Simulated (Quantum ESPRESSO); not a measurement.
**Band extrema and thermoelectric coefficients of BAs**

How do electrons and holes move in BAs? Find the band edges, their curvature and the transport coefficients against doping.

Main program and level: Quantum ESPRESSO 7.5; DFT LDA, scalar-relativistic, plane waves, PseudoDojo norm-conserving pseudopotentials.

Experimental background.

“Basic Physical Properties of Cubic Boron Arsenide” (2019, arxiv:1911.11281) reports for BAs, zinc blende, by UV-visible absorption (single crystal grown by chemical vapor transport, 300 K): band gap (indirect optical gap from absorption edge) 1.82 eV [room-temperature optical absorption edge, not a zero-temperature fundamental gap].

Most raw output is cut from this account.

## 1. The structure

It takes space group F-43m (No. 216, cubic). The conventional cell has a = 4.777 Å, b = 4.777 Å, c = 4.777 Å, α = 90.00°, β = 90.00°, γ = 90.00°. Nearest to B lie 4 As at 2.07 Å. As has 4 B at 2.07 Å nearest. Farther neighbours are not listed.

Structure file:

```cif
data_structure
_symmetry_space_group_name_H-M 'P 1'
_symmetry_Int_Tables_number 1
_cell_length_a 3.3778
_cell_length_b 3.3778
_cell_length_c 3.3778
_cell_angle_alpha 60.000
_cell_angle_beta 60.000
_cell_angle_gamma 60.000
_cell_volume 27.25
loop_
_atom_site_label
_atom_site_type_symbol
_atom_site_fract_x
_atom_site_fract_y
_atom_site_fract_z
_atom_site_occupancy
B1 B 0.00000 0.00000 0.00000 1
As2 As 0.75000 0.75000 0.75000 1
```

## 2. A first look on a coarse mesh

A coarse mesh with broad smearing shows cheaply whether there is a gap and how far the cell is from rest. The later settings follow from it.

The input, probe.in:

```
 &control
    calculation='scf',
    prefix='x',
    outdir='./tmp',
    pseudo_dir='./pseudo',
    tprnfor=.true.,
    tstress=.true.,
    verbosity='high',
 /
 &system
    ibrav=0,
    nat=2,
    ntyp=2,
    ecutwfc=80.0,
    occupations='smearing',
    smearing='gaussian',
    degauss=0.01,
 /
 &electrons
    conv_thr=1.0d-07,
    mixing_beta=0.7,
    electron_maxstep=100,
 /
ATOMIC_SPECIES
 B      10.8100  B.upf
 As     74.9216  As.upf
CELL_PARAMETERS angstrom
     0.000000000    2.388500000    2.388500000
     2.388500000    0.000000000    2.388500000
     2.388500000    2.388500000    0.000000000
ATOMIC_POSITIONS crystal
 B      0.000000000   0.000000000   0.000000000
 As     0.750000000   0.750000000   0.750000000
K_POINTS automatic
 6 6 6 0 0 0
```

Run with:

```bash
$ OMP_NUM_THREADS=1 mpirun -n 8 pw.x -nk 8 -in probe.in > probe.out
```

Run time: 1.8 s. Hardware: 8 MPI ranks of Arm Neoverse V1, shared host; peak memory 0.08 GiB; 13 s of CPU time.

A gap read on the k-mesh alone can miss the band edges.

This step gave:

- free energy: -2964.2554 eV
- energy per atom: -1482.1277 eV
- volume per atom: 13.63 Å³
- pressure: -4.148 GPa
- gap on the ground-state mesh: 1.239 eV

The cell starts stretched (-4.1 GPa), and the mesh shows a gap of 1.24 eV.

## 3. Ground state

The self-consistent density of the unstrained cell, on which its band runs build.

scf.in, as its differences from probe.in of step 2:

```diff
@@ -7,3 +7,2 @@
     tstress=.true.,
-    verbosity='high',
  /
@@ -14,8 +13,7 @@
     ecutwfc=80.0,
-    occupations='smearing',
-    smearing='gaussian',
-    degauss=0.01,
+    occupations='fixed',
+    nbnd=11,
  /
  &electrons
-    conv_thr=1.0d-07,
+    conv_thr=1.0d-12,
     mixing_beta=0.7,
@@ -34,2 +32,2 @@
 K_POINTS automatic
- 6 6 6 0 0 0
+ 10 10 10 0 0 0
```

Run with:

```bash
$ OMP_NUM_THREADS=1 mpirun -n 8 pw.x -nk 8 -in scf.in > scf.out
```

Run time: 4.4 s. Hardware: 8 MPI ranks; peak memory 0.08 GiB; 35 s of CPU time.

Numbers from this step:

```
free energy                  : -2964.2742 eV
energy per atom              : -1482.1371 eV
pressure                     : -4.177 GPa
gap on the ground-state mesh : 1.140 eV
```

At this level the gap is 1.14 eV on the k-mesh of the self-consistent run, which can miss the band edges.

## 4. Band mesh and path

A mesh of 24×24×24 points at fixed density shows where the extrema lie and feeds the interpolation.

The input, nscf.in:

```
 &control
  verbosity = 'high'
    calculation='nscf',
    prefix='x',
    outdir='./tmp',
    pseudo_dir='./pseudo',
 /
 &system
  nbnd = 17
    ibrav=0,
    nat=2,
    ntyp=2,
    ecutwfc=80.0,
    occupations='fixed',
 /
 &electrons
  diago_full_acc = .true.
  diago_thr_init = 1.0d-9
    conv_thr=1.0d-12,
    mixing_beta=0.7,
    electron_maxstep=100,
 /
ATOMIC_SPECIES
 B      10.8100  B.upf
 As     74.9216  As.upf
CELL_PARAMETERS angstrom
     0.000000000    2.388500000    2.388500000
     2.388500000    0.000000000    2.388500000
     2.388500000    2.388500000    0.000000000
ATOMIC_POSITIONS crystal
 B      0.000000000   0.000000000   0.000000000
 As     0.750000000   0.750000000   0.750000000
K_POINTS automatic
 24 24 24 0 0 0
```

Run with:

```bash
$ OMP_NUM_THREADS=1 mpirun -n 8 pw.x -nk 8 -in nscf.in > nscf.out
```

The job ended after 20 s (8 MPI ranks; peak memory 0.08 GiB).

This step gave:

```
gap on the band mesh : 1.147 eV
```

## 5. Locating the extrema

An extremum need not lie on a mesh point. Small steps around each candidate give slope and curvature, and a Newton step moves towards the true extremum.

The input, bands.in:

```
 &control
  verbosity = 'high'
    calculation='bands',
    prefix='x',
    outdir='./tmp',
    pseudo_dir='./pseudo',
 /
 &system
  nbnd = 17
    ibrav=0,
    nat=2,
    ntyp=2,
    ecutwfc=80.0,
    occupations='fixed',
 /
 &electrons
  diago_full_acc = .true.
  diago_thr_init = 1.0d-9
    conv_thr=1.0d-12,
    mixing_beta=0.7,
    electron_maxstep=100,
 /
ATOMIC_SPECIES
 B      10.8100  B.upf
 As     74.9216  As.upf
CELL_PARAMETERS angstrom
     0.000000000    2.388500000    2.388500000
     2.388500000    0.000000000    2.388500000
     2.388500000    2.388500000    0.000000000
ATOMIC_POSITIONS crystal
 B      0.000000000   0.000000000   0.000000000
 As     0.750000000   0.750000000   0.750000000
K_POINTS crystal
 19
   0.000000000  0.416666667  0.416666667 1
   0.000000000  0.434708863  0.434708863 1
   0.018042196  0.416666667  0.434708863 1
   0.018042196  0.434708863  0.416666667 1
   0.012757759  0.429424426  0.442182185 1
  -0.012757759  0.429424426  0.416666667 1
   0.012757759  0.442182185  0.429424426 1
  -0.012757759  0.416666667  0.429424426 1
   0.025515518  0.429424426  0.429424426 1
   0.000000000  0.403908908  0.429424426 1
   0.000000000  0.398624471  0.398624471 1
  -0.018042196  0.416666667  0.398624471 1
  -0.018042196  0.398624471  0.416666667 1
  -0.012757759  0.403908908  0.391151149 1
   0.012757759  0.403908908  0.416666667 1
  -0.012757759  0.391151149  0.403908908 1
   0.012757759  0.416666667  0.403908908 1
  -0.025515518  0.403908908  0.403908908 1
   0.000000000  0.429424426  0.403908908 1
```

Run with:

```bash
$ OMP_NUM_THREADS=1 mpirun -n 8 pw.x -nk 8 -in bands.in > bands.out
```

Wall time 2.1 s (8 MPI ranks); peak memory 0.09 GiB; 16 s of CPU time.

## 6. Locating the extrema

The input, bands.in:

```
 &control
  verbosity = 'high'
    calculation='bands',
    prefix='x',
    outdir='./tmp',
    pseudo_dir='./pseudo',
 /
 &system
  nbnd = 17
    ibrav=0,
    nat=2,
    ntyp=2,
    ecutwfc=80.0,
    occupations='fixed',
 /
 &electrons
  diago_full_acc = .true.
  diago_thr_init = 1.0d-9
    conv_thr=1.0d-12,
    mixing_beta=0.7,
    electron_maxstep=100,
 /
ATOMIC_SPECIES
 B      10.8100  B.upf
 As     74.9216  As.upf
CELL_PARAMETERS angstrom
     0.000000000    2.388500000    2.388500000
     2.388500000    0.000000000    2.388500000
     2.388500000    2.388500000    0.000000000
ATOMIC_POSITIONS crystal
 B      0.000000000   0.000000000   0.000000000
 As     0.750000000   0.750000000   0.750000000
K_POINTS crystal
 19
   0.000000000  0.401112112  0.401112112 1
   0.000000000  0.407126177  0.407126177 1
   0.006014065  0.401112112  0.407126177 1
   0.006014065  0.407126177  0.401112112 1
   0.004252586  0.405364698  0.409617284 1
  -0.004252586  0.405364698  0.401112112 1
   0.004252586  0.409617284  0.405364698 1
  -0.004252586  0.401112112  0.405364698 1
   0.008505173  0.405364698  0.405364698 1
   0.000000000  0.396859525  0.405364698 1
   0.000000000  0.395098046  0.395098046 1
  -0.006014065  0.401112112  0.395098046 1
  -0.006014065  0.395098046  0.401112112 1
  -0.004252586  0.396859525  0.392606939 1
   0.004252586  0.396859525  0.401112112 1
  -0.004252586  0.392606939  0.396859525 1
   0.004252586  0.401112112  0.396859525 1
  -0.008505173  0.396859525  0.396859525 1
   0.000000000  0.405364698  0.396859525 1
```

Run time: 2.1 s. Hardware: 8 MPI ranks; peak memory 0.09 GiB.

## 7. Effective masses

The curvature is taken from levels at small steps around each extremum, in 13 directions and at two step lengths.

The input, bands.in:

```
 &control
  verbosity = 'high'
    calculation='bands',
    prefix='x',
    outdir='./tmp',
    pseudo_dir='./pseudo',
 /
 &system
  nbnd = 17
    ibrav=0,
    nat=2,
    ntyp=2,
    ecutwfc=80.0,
    occupations='fixed',
 /
 &electrons
  diago_full_acc = .true.
  diago_thr_init = 1.0d-9
    conv_thr=1.0d-12,
    mixing_beta=0.7,
    electron_maxstep=100,
 /
ATOMIC_SPECIES
 B      10.8100  B.upf
 As     74.9216  As.upf
CELL_PARAMETERS angstrom
     0.000000000    2.388500000    2.388500000
     2.388500000    0.000000000    2.388500000
     2.388500000    2.388500000    0.000000000
ATOMIC_POSITIONS crystal
 B      0.000000000   0.000000000   0.000000000
 As     0.750000000   0.750000000   0.750000000
K_POINTS crystal
 106
   0.000000000  0.400200968  0.400200968 1
   0.000000000  0.415406631  0.415406631 1
   0.015205663  0.400200968  0.415406631 1
   0.015205663  0.415406631  0.400200968 1
   0.010752028  0.410952995  0.421705023 1
  -0.010752028  0.410952995  0.400200968 1
   0.010752028  0.421705023  0.410952995 1
  -0.010752028  0.400200968  0.410952995 1
      [... 98 more points cut here ...]
```

The job ended after 7.4 s (8 MPI ranks; peak memory 0.09 GiB; 58 s of CPU time).

Numbers from this step:

| Property | Result |
| --- | --- |
| gap | 1.140 eV |
| least direct gap at the extrema | 3.265 eV |

Principal masses from central differences at 0.008 and 0.03 1/Å; none where several bands meet, where no mass tensor could be fitted or where the gap at the point is too small for a parabola; 0.04 and 0.08 1/Å away from Γ, extrapolated to zero step, since the plane-wave count jumps with k. Band extrema:

```
      band     point  k1      k2      k3  valleys in the zone  degeneracy  E - E_VBM (eV)  direct gap there (eV)  m1 (m_e)  m2 (m_e)  m3 (m_e)  DOS mass of one valley (m_e)  conductivity mass (m_e)  non-parabolicity (1/eV)
conduction  Γ-X 0.80   0  0.4002  0.4002                    6           1            1.14                  4.984     0.214     0.214      1.12                         0.372                    0.293                        -
   valence         Γ   0       0       0                    1           3               0                  3.265         -         -         -                             -                        -                        -
```

Cartesian directions of the cell. Directional masses, by row:

```
      band     point  branch from the edge  offset from the edge (eV)  m along 100 (m_e)  m along 010 (m_e)  m along 001 (m_e)  m along 110 (m_e)  m along 101 (m_e)  m along 011 (m_e)  m along 111 (m_e)
conduction  Γ-X 0.80                     1                          0               1.12              0.214              0.214               0.36               0.36              0.214              0.293
   valence         Γ                     1                          0              0.234              0.234              0.234                1.9                1.9                1.9              0.563
   valence         Γ                     2                          0              0.234              0.234              0.234              0.234              0.234              0.234              0.563
   valence         Γ                     3                          0              0.225              0.225              0.225              0.122              0.122              0.122              0.106
```

Band alignment, in eV, zero at the valence-band maximum:

```
                     energy (eV)
conduction Γ-X 0.80         1.14
          valence Γ         0.00
          valence Γ         0.00
          valence Γ         0.00
```

The refined gap is 1.140 eV, within a few meV of the value on the ground-state mesh. The valence top is threefold here, which spin–orbit coupling would split.

[end of part 1 of 2]

[Launcher and loader lines and one remark on files are left out of these logs.]

[Logs are printed without paths, hosts, clocks, repeated set-up lines and the standing remarks that a program may print on its own settings, such as how far it seeks lower states.]

[Hosts, paths, dates, database ids (printed as entryN), source tags and the programs' standing remarks are cut or masked in the printed files.]
